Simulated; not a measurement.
## Cost against accuracy in the optics of AuI (model structure)

How far do the settings move the optical read-outs of AuI (model structure)? The cell was made here by substitution or stacking, whether or not such a phase is known.

Method: DFT, PBE, plane-wave PAW, default files, scalar-relativistic, independent-particle optical response without local fields.

**1. The starting structure**

The cell holds 4 atoms: 2 Au and 2 I. Cell: a = 4.449 Å, b = 4.449 Å, c = 30.795 Å, α = 90.0°, β = 90.0°, γ = 90.0°. All Ag replaced by Au in a single layer of AgI. Vacuum lies along c. The height across the vacuum is the one that the program set for its solve, not the one typed.

**2. Relaxation**

The structure was built or cut out here, so it is relaxed before any spectrum is computed.

This step: DFT, PBE, plane-wave PAW, default files, scalar-relativistic, relaxation.

Contents of input.yaml:

```yaml
crystal:
  lattice:
    - [4.44937324, 0.0, 0.0]
    - [0.0, 4.44937324, 0.0]
    - [0.0, 0.0, 19.6]
  atoms:
    - { symbol: Au, position: [0.5, 0.0, 0.5] }
    - { symbol: Au, position: [0.0, 0.5, 0.5] }
    - { symbol: I, position: [0.0, 0.0, 0.41078256] }
    - { symbol: I, position: [0.5, 0.5, 0.58921744] }
  periodic: [true, true, false]
kpoints:
  mp_grid: { grid: [6, 6, 1] }
scf:
  occupations: { method: fermi_dirac, width: 0.05 }
hamiltonian:
  xc: pbe
  pseudopotentials: { kind: paw }
output:
  forces: true
  stress: true
relax:
  f_tol: 0.02
  max_steps: 50
  cell: {}
```

Started as:

```bash
$ dft run input.yaml --threads 4 --pin off --max-ram 8192MiB --backend cpu --events-out ev --progress --plain --runs-dir out
```

Numbers of over 12 decimals in the logs are rounded to 6 here.

The log of the run:

```text
[...]
F+E_penalty+E_count = -41324.07617376 eV   max|allowed force component| = 5.544e-3 eV/Å   (the final SCF, on the basis selected at the relaxed cell)
  cell:  # Å, volume = 547.8035 Å³
    - [4.217691, 0, 0.0]
    - [0, 4.217691, 0.0]
    - [0.0, 0.0, 30.794647296]
  atoms:
    - { symbol: Au, position: [0.500000, 0, 0.318237] }
    - { symbol: Au, position: [0, 0.500000, 0.318237] }
    - { symbol: I, position: [0, 0, 0.251498] }
    - { symbol: I, position: [0.500000, 0.500000, 0.384976] }
[key lines of the parts left out:]
SCF converged after 7 iterations
Free energy (F): -41324.076174 eV
Fermi energy:    -4.704046 eV
P = ½ c Tr σ = -0.0337 N/m
```

Elapsed: 29 s, on 4 threads of Intel Xeon Platinum 8488C (Sapphire Rapids), shared host; peak memory 1.2 GiB.

With the open boundary the program solves in a cell lengthened to 30.8 Å along the normal; volumes below are of that cell.

The steps of the relaxation:

| step | energy less that of the first step (eV) | largest force component (eV/Å) | volume (Å³) |
| --- | --- | --- | --- |
| 1 | 0.0000 | 0.9089 | 609.64 |
| 2 | -0.1118 | 0.2555 | 612.26 |
| 3 | -0.1486 | 0.0375 | 598.61 |
| 4 | -0.1856 | 0.1825 | 564.62 |
| 5 | -0.1977 | 0.0708 | 550.39 |
| 6 | -0.1990 | 0.0060 | 547.80 |
| 7* | -0.1968 | 0.0055 | 547.80 |

Relaxation steps marked * repeat the geometry before them on a plane-wave basis chosen anew for their cell, so energy and pressure can jump there.

The run keeps the 16 symmetry operations that it works with, so distortions that break them were not tested.

| cell as run | before | after | change |
| --- | --- | --- | --- |
| a (Å) | 4.449 | 4.218 | -5.2 % |
| b (Å) | 4.449 | 4.218 | -5.2 % |

The atoms that moved most (Å, along periodic axes as changes of fractional coordinates times the final cell, across vacuum about the mean position):

| atom | dx | dy | dz | length |
| --- | --- | --- | --- | --- |
| I3 | 0.000 | 0.000 | -0.307 | 0.307 |
| I4 | 0.000 | 0.000 | 0.307 | 0.307 |

Final coordinates:

```xyz
4
Lattice="4.2177 0.0000 0.0000 0.0000 4.2177 0.0000 0.0000 0.0000 30.7946" Properties=species:S:1:pos:R:3
Au    2.1088    0.0000    9.8000
Au    0.0000    2.1088    9.8000
I     0.0000    0.0000    7.7448
I     2.1088    2.1088   11.8552
```

The relaxation ends with a largest force component of 0.0055 eV/Å.

**3. Spectrum**

With the density converged, the vertical transitions are summed over the zone.

This step: DFT, PBE, plane-wave PAW, default files, scalar-relativistic, independent-particle optical response without local fields.

Contents of input.yaml:

```yaml
crystal:
  lattice:
    - [4.2176912722, 0.0, 0.0]
    - [0.0, 4.2176912722, 0.0]
    - [0.0, 0.0, 19.11]
  atoms:
    - { symbol: Au, position: [0.5, 0.0, 0.5] }
    - { symbol: Au, position: [0.0, 0.5, 0.5] }
    - { symbol: I, position: [0.0, 0.0, 0.3924541474] }
    - { symbol: I, position: [0.5, 0.5, 0.6075458526] }
kpoints:
  mp_grid: { grid: [6, 6, 1] }
scf:
  occupations: { method: fixed }
hamiltonian:
  xc: pbe
  pseudopotentials: { kind: paw }
output:
  optics:
    e_range: [0, 12]
    de: 0.05
    sigma: 0.05
    nscf_kmesh: { grid: [12, 12, 1] }
    bands: { spectra_wanted_up_to: 12 }
```

The log of the run:

```text
[...]
Crystal: 4 atoms, lattice volume = 339.946 Å³
Basis set: ecut = 420 eV, 6563 PW (Γ)
Bands: 44, of which v1, the nominal top of the filled ones, is band 36 counted from 1 (35 counted from 0)
[...]
k-points: 10 of 36
[...]
SCF 1 converged in 10 iterations: F = -41324.076163 eV  dr2 = 2.72e-12
[...]
SCF converged after 10 iterations
Free energy (F): -41324.076163 eV
[...]
Fermi energy:    -0.118079 eV
[...]
(head of the table of spectra)
# eps_inf(xx yy zz) = 3.703087 3.703087 3.639284
# eps_inf_bands = all
# eps_inf_summed_bands(xx yy zz) = 3.604389 3.604389 3.542819
# eps_inf_completed(xx yy zz) = 3.703087 3.703087 3.639284
# k_sum = mesh_cells
# eps2_relative_error = 0.0006
# eps_inf_relative_error = 0.0038
# f_sum_n_eff(xx yy zz) = 28.670267 28.670267 28.976679 of n_electrons = 72.000000
# f_sum_n_eff_momentum_only(xx yy zz) = 19.281326 19.281326 19.745558
# n_bands = 86
# n_bands_set_by = photon_energy
# valid_up_to_ev = 17.085694
# evaluated_top_ev = 122.950000
# all_electron_strengths = true
# band_completion = completed
# lanczos_steps = 11
# wanted_up_to_ev = 12.000000
# change_inside_cells = 0.0010 (estimated)
```

Wall time 40 s (4 threads); peak memory 1.8 GiB.

This step gave:

| Quantity | Value |
| --- | --- |
| static polarisability along x | 4.111 Å |
| onset (0.5 % absorbance, or the direct gap if higher) | 1.007 eV |
| strongest absorbance peak | 5.811 eV |
| peak absorbance | 25.64 % |
| least direct gap on the mesh | 1.007 eV |
| bands summed | 86 |
| spectra valid up to | 17.09 eV |
| program's estimate of the k-sum error in Im epsilon | 0.06 % |
| electrons in the f-sum | 28.67 |

The absorbance of the free sheet, E ∥ x or y has structure finer than the step of the table below, so its rows give means over 0.5 eV, whole bins alone (the curve runs from 0 to 12 eV). Peaks (eV: height): 3.75: 7.83, 4.45: 14.1, 5.80: 25.6.

Table of absorbance of the free sheet, E ∥ x or y by photon energy; means over each step:

photon energy (eV), absorbance of the free sheet, E ∥ x or y (%) and a bar:
```
      0.5        0.0 
      1.0        0.8 #
      1.5        1.6 ##
      2.0        2.0 ###
      2.5        0.8 #
      3.0        2.7 ####
      3.5        5.2 #######
      4.0        6.2 #########
      4.5       10.7 ###############
      5.0       12.5 ##################
      5.5       15.9 ######################
      6.0       21.2 ##############################
      6.5       17.5 #########################
      7.0       13.0 ##################
      7.5        9.2 #############
      8.0        7.4 ##########
      8.5        6.8 ##########
      9.0        7.5 ###########
      9.5        6.9 ##########
     10.0        7.3 ##########
     10.5        7.6 ###########
     11.0        7.2 ##########
     11.5        6.9 ##########
```

**4. Coarser mesh, 4×4×1**

The spectrum is a sum over the zone, so the mesh is the first thing to converge.

Changes to input.yaml since step 3:

```diff
@@ -22,3 +22,3 @@
     sigma: 0.05
-    nscf_kmesh: { grid: [12, 12, 1] }
+    nscf_kmesh: { grid: [4, 4, 1] }
     bands: { spectra_wanted_up_to: 12 }
```

The log of the run:

```text
[...]
Crystal: 4 atoms, lattice volume = 339.946 Å³
Basis set: ecut = 420 eV, 6563 PW (Γ)
Bands: 44, of which v1, the nominal top of the filled ones, is band 36 counted from 1 (35 counted from 0)
[...]
k-points: 10 of 36
[...]
SCF 1 converged in 10 iterations: F = -41324.076163 eV  dr2 = 2.72e-12
[...]
SCF converged after 10 iterations
Free energy (F): -41324.076163 eV
[...]
Fermi energy:    -0.118079 eV
[...]
(head of the table of spectra)
# eps_inf(xx yy zz) = 3.704798 3.704798 3.640490
# eps_inf_bands = all
# eps_inf_summed_bands(xx yy zz) = 3.605904 3.605904 3.543581
# eps_inf_completed(xx yy zz) = 3.704798 3.704798 3.640490
# k_sum = mesh_cells
# eps2_relative_error = 0.0040
# eps_inf_relative_error = 0.0043
# f_sum_n_eff(xx yy zz) = 28.719617 28.719617 29.008765 of n_electrons = 72.000000
# f_sum_n_eff_momentum_only(xx yy zz) = 19.287725 19.287725 19.751880
# n_bands = 86
# n_bands_set_by = photon_energy
# valid_up_to_ev = 17.140349
# evaluated_top_ev = 123.000000
# all_electron_strengths = true
# band_completion = completed
# lanczos_steps = 13
# wanted_up_to_ev = 12.000000
# change_inside_cells = 0.0037 (estimated)
```

The job ended after 14 s (4 threads; peak memory 1.4 GiB; 49 s of CPU time).

Read-outs, printed or worked out from the files:

| Property | Result |
| --- | --- |
| static polarisability along x | 4.113 Å |
| strongest absorbance peak | 5.814 eV |
| peak absorbance | 25.65 % |
| spectra valid up to | 17.14 eV |
| program's estimate of the k-sum error in Im epsilon | 0.4 % |
| electrons in the f-sum | 28.72 |

The absorbance of the free sheet has structure finer than the step of the table below, so its rows give means over 0.5 eV, whole bins alone (the curve runs from 0 to 12 eV). Peaks (eV: height): base run 3.75: 7.83, 4.45: 14.1, 5.80: 25.6; coarser mesh, 4×4×1 3.75: 7.79, 4.45: 14.1, 5.80: 25.6.

The runs together. The absorbance of the free sheet by photon energy; means over each step:

| photon energy (eV) | base run (%) | coarser mesh, 4×4×1 (%) |
| --- | --- | --- |
| 0.5 | 0 | 0 |
| 1.0 | 0.764 | 0.762 |
| 1.5 | 1.62 | 1.62 |
| 2.0 | 1.97 | 1.97 |
| 2.5 | 0.808 | 0.816 |
| 3.0 | 2.74 | 2.75 |
| 3.5 | 5.22 | 5.22 |
| 4.0 | 6.15 | 6.16 |
| 4.5 | 10.7 | 10.7 |
| 5.0 | 12.5 | 12.6 |
| 5.5 | 15.9 | 15.9 |
| 6.0 | 21.2 | 21.2 |
| 6.5 | 17.5 | 17.6 |
| 7.0 | 13.0 | 13.0 |
| 7.5 | 9.19 | 9.22 |
| 8.0 | 7.35 | 7.36 |
| 8.5 | 6.76 | 6.78 |
| 9.0 | 7.45 | 7.45 |
| 9.5 | 6.86 | 6.87 |
| 10.0 | 7.34 | 7.33 |
| 10.5 | 7.65 | 7.67 |
| 11.0 | 7.18 | 7.17 |
| 11.5 | 6.88 | 6.89 |

The static polarisability stays at 4.11 Å, the least direct gap stays at 1.01 eV, the onset stays at 1.01 eV and the strongest peak stays at 5.81 eV, in 34 % of the base run's time.

**5. Sum at the mesh points, 11×11×1**

How good is the plain sum over mesh points?

Changes to input.yaml since step 4:

```diff
@@ -22,3 +22,4 @@
     sigma: 0.05
-    nscf_kmesh: { grid: [4, 4, 1] }
+    nscf_kmesh: { grid: [11, 11, 1] }
+    kdotp_interpolation: "off"
     bands: { spectra_wanted_up_to: 12 }
```

The log of the run:

```text
[...]
Crystal: 4 atoms, lattice volume = 339.946 Å³
Basis set: ecut = 420 eV, 6563 PW (Γ)
Bands: 44, of which v1, the nominal top of the filled ones, is band 36 counted from 1 (35 counted from 0)
[...]
k-points: 10 of 36
[...]
SCF 1 converged in 10 iterations: F = -41324.076163 eV  dr2 = 2.72e-12
[...]
SCF converged after 10 iterations
Free energy (F): -41324.076163 eV
[...]
Fermi energy:    -0.118079 eV
[...]
(head of the table of spectra)
# eps_inf(xx yy zz) = 3.719195 3.719195 3.639242
# eps_inf_bands = all
# eps_inf_summed_bands(xx yy zz) = 3.620460 3.620460 3.542834
# eps_inf_completed(xx yy zz) = 3.719195 3.719195 3.639242
# k_sum = mesh_points (output.optics.kdotp_interpolation: off)
# eps_inf_relative_error = 0.0044
# f_sum_n_eff(xx yy zz) = 28.678353 28.678353 28.977943 of n_electrons = 72.000000
# f_sum_n_eff_momentum_only(xx yy zz) = 19.284526 19.284526 19.754953
# n_bands = 86
# n_bands_set_by = photon_energy
# valid_up_to_ev = 17.137104
# evaluated_top_ev = 122.850000
# all_electron_strengths = true
# band_completion = completed
# lanczos_steps = 11
# wanted_up_to_ev = 12.000000
```

It took 20 s on 4 threads; peak memory 1.3 GiB.

Read-outs, printed or worked out from the files:

| Quantity | Value |
| --- | --- |
| static polarisability along x | 4.135 Å |
| electrons in the f-sum | 28.68 |

The sum runs over mesh points 0.14 Å⁻¹ apart with no interpolation, so peaks are partly noise of the mesh and static values carry its error.

The absorbance of the free sheet has structure finer than the step of the table below, so its rows give means over 0.25 eV, whole bins alone (the curve runs from 0 to 12 eV). Peaks (eV: height): base run 3.750: 7.83, 4.450: 14.1, 5.800: 25.6; sum at the mesh points, 11×11×1 4.550: 16.4, 5.050: 16.7, 5.350: 19.9, 5.800: 26.1, 6.150: 21.6, 6.700: 21.7, 6.950: 15.5.

The runs together. Absorbance of the free sheet against photon energy; means over each step:

| photon energy (eV) | base run (%) | sum at the mesh points, 11×11×1 (%) |
| --- | --- | --- |
| 0.75 | 1.0e-4 | 7.9e-4 |
| 1.00 | 0.763 | 0.891 |
| 1.25 | 1.51 | 1.21 |
| 1.50 | 1.58 | 1.66 |
| 1.75 | 2.12 | 2.20 |
| 2.00 | 2.23 | 2.25 |
| 2.25 | 0.838 | 0.815 |
| 2.50 | 0.416 | 0.399 |
| 2.75 | 2.05 | 2.17 |
| 3.00 | 2.69 | 1.87 |
| 3.25 | 3.58 | 5.60 |
| 3.50 | 5.06 | 2.90 |
| 3.75 | 6.68 | 6.13 |
| 4.00 | 5.29 | 6.99 |
| 4.25 | 7.89 | 7.41 |
| 4.50 | 12.2 | 11.6 |
| 4.75 | 10.3 | 10.8 |
| 5.00 | 13.2 | 12.9 |
| 5.25 | 13.5 | 13.5 |
| 5.50 | 14.8 | 14.3 |
| 5.75 | 22.6 | 22.4 |
| 6.00 | 21.2 | 22.2 |
| 6.25 | 17.4 | 16.2 |
| 6.50 | 17.5 | 17.3 |
| 6.75 | 17.0 | 17.9 |
| 7.00 | 12.5 | 12.3 |
| 7.25 | 10.2 | 8.68 |
| 7.50 | 8.93 | 11.0 |
| 7.75 | 8.85 | 7.28 |
| 8.00 | 7.22 | 8.16 |
| 8.25 | 6.60 | 6.23 |
| 8.50 | 6.89 | 6.62 |
| 8.75 | 6.94 | 7.60 |
| 9.00 | 7.71 | 7.20 |
| 9.25 | 6.67 | 6.76 |
| 9.50 | 6.89 | 7.21 |
| 9.75 | 7.38 | 6.93 |
| 10.00 | 7.36 | 7.58 |
| 10.25 | 7.67 | 7.35 |
| 10.50 | 7.56 | 7.28 |
| 10.75 | 7.15 | 8.33 |
| 11.00 | 6.91 | 6.68 |
| 11.25 | 7.53 | 7.00 |
| 11.50 | 6.69 | 6.39 |
| 11.75 | 6.83 | 7.21 |

The static polarisability goes from 4.11 to 4.14 Å and the least direct gap stays at 1.01 eV, in 51 % of the base run's time.

**6. Cost and result**

Times are for 4 threads of Intel Xeon Platinum 8488C (Sapphire Rapids), shared host. The runs compared:

| no. | run | static polarisability along x (Å) | least direct gap on the mesh (eV) | time | memory (GiB) |
| --- | --- | --- | --- | --- | --- |
| 1 | spectrum | 4.111 | 1.007 | 40 s | 1.8 |
| 2 | coarser mesh, 4×4×1 | 4.113 | 1.007 | 14 s | 1.4 |
| 3 | sum at the mesh points, 11×11×1 (k not converged) | 4.135 | 1.007 | 20 s | 1.3 |

**7. Summary of results**

- static polarisability along x: 4.11 Å
- onset (0.5 % absorbance, or the direct gap if higher): 1.01 eV
- strongest absorbance peak: 5.81 eV
- peak absorbance: 25.6 %

**Reading.** The static polarisability changes by under 1 % in “sum at the mesh points, 11×11×1” and “coarser mesh, 4×4×1”. In the base run the highest peak of the absorbance is 25.6 % of normally incident light, at 5.81 eV (E ∥ x, up to 12 eV). Excitons and phonon-assisted transitions are missing, and so are local fields; PBE gaps are as a rule too small, which pulls the onset down and the polarisability up. In the base run ε includes the program's bounded estimate of what the bands above those summed add. Spin-orbit coupling is left out although heavy atoms are present. In the base run the cell is 19.1 Å high, and the in-plane polarisability is (ε − 1) times that height over 4π; a run in another cell uses its own height.

[Logs are printed without paths, hosts, clocks, repeated set-up lines and the standing remarks that a program may print on its own settings, such as how far it seeks lower states.]

[Hosts, paths, dates, database ids (printed as entryN), source tags and the programs' standing remarks are cut or masked in the printed files.]
